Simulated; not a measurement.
# CeAl3Cu: Hubbard U from linear response

Wanted: U for Ce in CeAl3Cu without fitting to experiment.

Program: an electronic-structure code. Level of theory: functionals named at each step; plane waves, collinear spin, no spin–orbit coupling. Results are calculated unless marked as measured.

In doubt: a part-filled 4f shell, where there is one, can sit in one of many states, so energies may not be the lowest and differences between runs may mislead.

### 1. The structure

It takes space group I4mm (No. 107, tetragonal). The conventional cell has a = 4.227 Å, b = 4.227 Å, c = 10.624 Å, α = 90.00°, β = 90.00°, γ = 90.00°. Ce has 12 Al at 3.14 to 3.40 Å and 4 Cu at 3.31 Å nearest. Nearest to Al lie 1 Cu at 2.39 Å and 4 Al at 2.70 Å and 4 Ce at 3.14 Å. Nearest to Al lie 2 Cu at 2.45 Å and 6 Al at 2.70 to 2.99 Å and 4 Ce at 3.39 to 3.40 Å. Cu has 5 Al at 2.39 to 2.45 Å and 4 Ce at 3.31 Å nearest. Farther neighbours are not listed.

The cell comes from a database of computed structures, and need not be the one that the compound takes in experiment.

Open 4f shells have many stationary orbital fillings and no spin–orbit coupling acts here, so energy differences of a few meV can stem from the filling and not from the order.

### 2. Choosing the state

The response depends on the magnetic state, so a state is chosen first, with a typed U.

One start converged, under PBE with U = 6.12 eV on Ce f.

Contents of input.yaml:

```yaml
crystal:
  lattice:
    - [-2.1133248, 2.1133248, 5.31179503]
    - [2.1133248, -2.1133248, 5.31179503]
    - [2.1133248, 2.1133248, -5.31179503]
  atoms:
    - { symbol: Ce, position: [0.98403421, 0.98403421, 0.0], spin: 1.0 }
    - { symbol: Al, position: [0.39268783, 0.39268783, 0.0] }
    - { symbol: Al, position: [0.23473363, 0.73473363, 0.5] }
    - { symbol: Al, position: [0.73473363, 0.23473363, 0.5] }
    - { symbol: Cu, position: [0.61810068, 0.61810068, 0.0] }
magnetization:
  spin_polarized: true
kpoints:
  mp_grid: { grid: [13, 13, 13] }
hamiltonian:
  xc: pbe
  hubbard: { sites: [{ species: Ce, l: f, u_eff: 6.12 }] }
scf:
  occupations: { method: fermi_dirac, width: 0.1 }
output:
  eigenvalues: true
```

Run with:

```sh
$ dft run input.yaml --threads 2 --pin off --max-ram 5120MiB --backend cpu --events-out ev --progress --plain --runs-dir out
```

Numbers of over 12 decimals in the logs are rounded to 6 here.

What it wrote:

```text
basis.fft_grid_basis auto: the FFT boxes are laid along the combinations [[1, 0, 1], [0, 1, 1], [0, 0, 1]] of the cell's own vectors, 4.227, 4.227 and 6.095 Å long. The dense box has 30×30×45 points. Along the cell's own vectors, as sized, it would have 45×45×45, 2.25 times as many. Of the 8 symmetry operations that the crystal satisfies within crystal.symmetry.tolerance (time reversal apart; of a slab, those that ke [...]
Ce: projections on atomic orbitals take those of the free atom [Kr 4d10] 4f1 5s2 5p6 5d1 6s2, of charge +0.00 (hamiltonian.pseudopotentials.projection_atoms); the dataset's partial waves leave at most 1.4e-5 of an orbital's norm unspanned inside its sphere
Al: projections on atomic orbitals take those of the free atom [Ne] 3s2 3p1, of charge +0.00 (hamiltonian.pseudopotentials.projection_atoms); the dataset's partial waves leave at most 3.3e-8 of an orbital's norm unspanned inside its sphere
Cu: projections on atomic orbitals take those of the free atom [Ne] 3s2 3p6 3d10 4s1, of charge +0.00 (hamiltonian.pseudopotentials.projection_atoms); the dataset's partial waves leave at most 2.0e-6 of an orbital's norm unspanned inside its sphere
band count auto-derived: 30 (N_el = 40.0; filled up to band 20; 26 by the electrons, moments and atoms)
Engine: dft, aarch64-unknown-linux-gnu
Pseudopotentials: kind: paw
Pseudopotential: Ce, paw, valence charge 12, recommended cutoff 420 eV (normal), Ce.paw
Pseudopotential: Al, paw, valence charge 3, recommended cutoff 420 eV (normal), Al.paw
Pseudopotential: Cu, paw, valence charge 19, recommended cutoff 420 eV (normal), Cu.paw
[...]
Magnetization: 1.0195 μB (20.5097 up, 19.4903 down)
Absolute magnetization: 1.0817 μB (∫|ρ↑−ρ↓|, with the PAW one-centre terms)
Spin contamination: 0.0568 ħ² per cell (⟨S²⟩ above its minimum at these occupations)
Per-site moments (μB) at R_I (Å): [(0.987345, 1.296196), (-0.00267339, 0.987811), (-0.00350499, 1.010533), (-0.00350499, 1.010533), (-0.00291292, 0.987811)]
Free energy (F): -14814.877528 eV
Harris-Foulkes:  -14814.877528 eV  (|F-HF|=8.40e-8)
Internal energy: -14814.834341 eV  (E = F + TS)
E sigma→0 (E₀):  -14814.855935 eV
Entropy (-TS):   -0.043187 eV (-8.637 meV/atom)
Fermi energy:    10.372952 eV
--- Per-component energies (eV) ---
  E_band       = -489.209458
  E_kinetic    = 737.676453
  E_local      = -6698.388716  (includes V_loc(G=0)·N_el)
  E_nonlocal   = 375.972182
  E_hartree    = 2984.218470
  E_xc         = -432.268249
  E_vxc        = -450.548912  (∫ρ·V_xc dr)
  E_hubbard    = 0.178536  (on-site DFT+U / exact-exchange correction)
  E_vhub       = -2.810719  (the Hubbard potential's part of the band-sum identity)
  E_paw        = -8540.034125  (= ΣΔE_a)
  E_vpaw       = -419.577175  (= ΣTr[D̂ρ^β])
  E_aug_tail   = 0.000283  (compensation charges beyond the density's cutoff)
  E_ewald      = -3242.189174
  E_smearing   = -0.043187  (= −TS)
  E_closure    = 0.000000  (closes the sum)
  Σ components = -14814.877528   (vs F -14814.877528, Δ=0.00e0)
--- Band table (eV; the first three rows and the last of 392) ---
  k-point 0 ↑: bands = [... 16 lower, 7.6417, 8.8691, 8.8691, 9.3566, 11.2604, 12.1251, 12.1251, 12.2004, ... 12 higher]
  k-point 1 ↑: bands = [... 16 lower, 7.6266, 8.4094, 9.0405, 9.6282, 11.2498, 11.4934, 12.2473, 12.4226, ... 12 higher]
  k-point 2 ↑: bands = [... 16 lower, 7.6214, 7.9098, 9.2425, 9.6343, 10.0773, 12.2780, 12.4882, 13.0820, ... 12 higher]
  k-point 195 ↓: bands = [... 16 lower, 9.2066, 9.5888, 10.6129, 11.3443, 11.5079, 11.6268, 13.1814, 13.3405, ... 12 higher]
Occupation matrices written to <dir>
[key lines of the parts left out:]
SCF converged after 18 iterations (10 of them in the search for the orbital order of the open f shells)
```

Run time: 4.1 min. Hardware: 2 threads of Arm Neoverse V1, shared host; peak memory 1.5 GiB.

Spin moment in the sphere by atom:

```csv
atom,spin moment in the sphere (μB)
Ce1,0.987
Al2,-0.003
Al3,-0.004
Al4,-0.004
Cu5,-0.003
```

### 3. PBE

A run without U, to see what the plain functional makes of this start.

Changes to input.yaml since step 2:

```diff
@@ -6,3 +6,3 @@
   atoms:
-    - { symbol: Ce, position: [0.98403421, 0.98403421, 0.0], spin: 1.0 }
+    - { symbol: Ce, position: [0.98403421, 0.98403421, 0.0], spin: 1.1 }
     - { symbol: Al, position: [0.39268783, 0.39268783, 0.0] }
@@ -14,6 +14,5 @@
 kpoints:
-  mp_grid: { grid: [13, 13, 13] }
+  mp_grid: { grid: [14, 14, 14] }
 hamiltonian:
   xc: pbe
-  hubbard: { sites: [{ species: Ce, l: f, u_eff: 6.12 }] }
 scf:
```

What it wrote:

```text
[...]
Crystal: 5 atoms, lattice volume = 94.893 Å³
Basis set: ecut = 420 eV, 1837 PW (Γ), FFT grids on a1+a3, a2+a3, a3
Bands: 30, of which v1, the nominal top of the filled ones, is band 20 counted from 1 (19 counted from 0)
Symmetry: 8 space group operations
[...]
k-points: 244 of 2744 (time reversal used)
[...]
Starting moments: Σ|m| = 1.1 μB on 1 of 5 sites
[...]
SCF iter   1: F=—  HF=-14821.329616 eV  |F-HF|=—  |Δ(HF+E_count)|=         —  Δρ=1.70e-1 (↑1.70e-1 ↓1.65e-1)  dr2=8.09e1  dr2_m=3.07e-1  M=0.382 μB ∫|m|=0.499 μB  β_m=0.30  ethr=3.10e-3  ⟨swp⟩=5.9  Hψ=65581  notcnv=0
[...]
SCF iter  18: F=-14815.502381 eV  HF=-14815.502381 eV  |F-HF|=2.33e-10  |Δ(HF+E_count)|=  5.82e-10  Δρ=4.03e-7 (↑4.03e-7 ↓1.02e-7)  dr2=2.44e-10  dr2_m=2.80e-11  M=0.693 μB ∫|m|=0.725 μB  ethr=2.84e-11  ⟨swp⟩=1.0  Hψ=31237  notcnv=0
SCF 1 converged in 18 iterations: F = -14815.502381 eV  dr2 = 2.44e-10
[...]
SCF converged after 18 iterations
Magnetization: 0.6932 μB (20.3466 up, 19.6534 down)
Absolute magnetization: 0.7265 μB (∫|ρ↑−ρ↓|, with the PAW one-centre terms)
[...]
Per-site moments (μB) at R_I (Å): [(0.643454, 1.296196), (-0.000425888, 0.987811), (-0.00213192, 1.010533), (-0.00213192, 1.010533), (-0.000564918, 0.987811)]
Free energy (F): -14815.502381 eV
[...]
Internal energy: -14815.278280 eV  (E = F + TS)
E sigma→0 (E₀):  -14815.390330 eV
Entropy (-TS):   -0.224101 eV (-44.820 meV/atom)
Fermi energy:    10.384104 eV
[...]
--- Band table (eV; the first three rows and the last of 488) ---
  k-point 0 ↑: bands = [... 16 lower, 8.8557, 8.8557, 9.2333, 10.4707, 10.4707, 10.5034, 10.6394, 10.6832, ... 6 higher]
  k-point 1 ↑: bands = [... 16 lower, 8.4107, 8.9781, 9.5465, 10.3687, 10.4375, 10.5839, 10.6425, 10.6796, ... 6 higher]
  k-point 2 ↑: bands = [... 16 lower, 7.9284, 9.1426, 9.6163, 9.9276, 10.5265, 10.6433, 10.6562, 10.6690, ... 6 higher]
  k-point 243 ↓: bands = [... 16 lower, 9.0955, 9.1554, 10.4726, 10.8941, 10.9172, 10.9697, 10.9697, 11.1704, ... 6 higher]
```

Elapsed: 2.8 min, on 2 threads; peak memory 1.2 GiB; 5.6 min of CPU time.

Read from the output:

- magnetization: 0.693 μB
- final state: ferromagnetic
- largest moment: 0.643 μB

### 4. A changed input

The input is changed on purpose, to see how the run answers a poor choice.

Changes to input.yaml since step 3:

```diff
@@ -8,3 +8,3 @@
     - { symbol: Al, position: [0.39268783, 0.39268783, 0.0] }
-    - { symbol: Al, position: [0.23473363, 0.73473363, 0.5] }
+    - { symbol: Al, position: [0.73473363, 0.25839303, 0.5236594] }
     - { symbol: Al, position: [0.73473363, 0.23473363, 0.5] }
@@ -19,2 +19,3 @@
   occupations: { method: fermi_dirac, width: 0.1 }
+  max_iter: 60
 output:
```

What it wrote:

```text
basis.fft_grid_basis auto: the FFT boxes are laid along the combinations [[1, 0, 1], [0, 1, 1], [0, 0, 1]] of the cell's own vectors, 4.227, 4.227 and 6.095 Å long. The dense box has 30×30×45 points. Along the cell's own vectors, as sized, it would have 45×45×45, 2.25 times as many. Of the 2 symmetry operations that the crystal satisfies within crystal.symmetry.tolerance (time reversal apart; of a slab, those that ke [...]
band count auto-derived: 30 (N_el = 40.0; filled up to band 20; 26 by the electrons, moments and atoms)
Engine: dft, aarch64-unknown-linux-gnu
Pseudopotentials: kind: paw
Pseudopotential: Ce, paw, valence charge 12, recommended cutoff 420 eV (normal), Ce.paw
Pseudopotential: Al, paw, valence charge 3, recommended cutoff 420 eV (normal), Al.paw
Pseudopotential: Cu, paw, valence charge 19, recommended cutoff 420 eV (normal), Cu.paw
Functional definition: PBE
  parameter kappa = 0.804
  parameter beta = 0.066725
  exchange = pbe_x(kappa = kappa, mu = beta*pi^2/3)
  correlation = pbe_c(beta = beta)
Crystal: 5 atoms, lattice volume = 94.893 Å³
Basis set: ecut = 420 eV, 1837 PW (Γ), FFT grids on a1+a3, a2+a3, a3
Bands: 30, of which v1, the nominal top of the filled ones, is band 20 counted from 1 (19 counted from 0)
Symmetry: 2 space group operations
Space group: Cm (ITA 8), of the structure as read, at distance tolerance 4.6e-5 Å
Magnetic group: BNS 8.32 (UNI 39), of the structure as read, at distance tolerance 4.6e-5 Å
k-points: 744 of 2744 (time reversal used)
Non-local potential: Ce, projectors of the file, l = 0: 3, l = 1: 2, l = 2: 2, l = 3: 3
Non-local potential: Al, projectors of the file, l = 0: 2, l = 1: 2, l = 2: 1
Non-local potential: Cu, projectors of the file, l = 0: 3, l = 1: 2, l = 2: 3, l = 3: 1
PAW form: soft (Blöchl's): semilocal exchange-correlation on the pseudo side does not see the compensation charge
PAW one-centre angular grid: Ce, 590 points (default); XC on 64 Gauss nodes
PAW one-centre angular grid: Al, 110 points (default); XC on 64 Gauss nodes
PAW one-centre angular grid: Cu, 590 points (default); XC on 64 Gauss nodes
Initial density: superposition of atomic densities (chi_scale 0.1, normalization cell, long waves kept (reshape's long-wave potential 0.00 eV rms))
Starting moments: Σ|m| = 1.1 μB on 1 of 5 sites
Initial wavefunctions: pseudopotential atomic-orbital guess
Functional: x = pbe(κ = 0.804, μ = 0.219515), c = pbe(β = 0.066725)
SCF iter   1: F=—  HF=-13661.988485 eV  |F-HF|=—  |Δ(HF+E_count)|=         —  Δρ=3.95e-1 (↑3.93e-1 ↓3.95e-1)  dr2=6.34e2  dr2_m=2.65e-1  M=0.584 μB ∫|m|=0.608 μB  β_m=0.30  ethr=3.10e-3  ⟨swp⟩=28.7  Hψ=747841  notcnv=0  defer=34
Mixer restart at iter 1: flushing history
preconditioner: auto → Kerker (q_TF=auto, 2.362 Å⁻¹)  [metal: Δε(μ)=0.000 eV  Ē_g=8.284 eV  σ=0.100 eV  W_gap=0.00  n_scr=22 (ndim 8)  ℏωp=20.9 eV  f_vac=0.001  D(μ)=6.74/eV (n_scr^D=78)]
spin=Collinear: Kerker preconditioning applied to the charge; magnetization (m = ρ↑ − ρ↓) channel mixes plain (no charge-response kernel on spin).
```

Elapsed: 4.2 min, on 2 threads; peak memory 2.9 GiB.

The run was stopped unfinished when the time set aside for it ran out, so what it printed is not taken as a result.

(Part 1 of 2 ends here.)

[Logs and program files are shortened in this print: banners, set-up blocks, solver, clock and traceback lines can be left out without a mark of their own.]

[Logs are printed without paths, hosts, clocks, repeated set-up lines and the standing remarks that a program may print on its own settings, such as how far it seeks lower states.]

[Hosts, paths, dates, database ids (printed as entryN), source tags and the programs' standing remarks are cut or masked in the printed files.]

[Where a cell is said to come from a database of computed structures, the database is the Materials Project.]
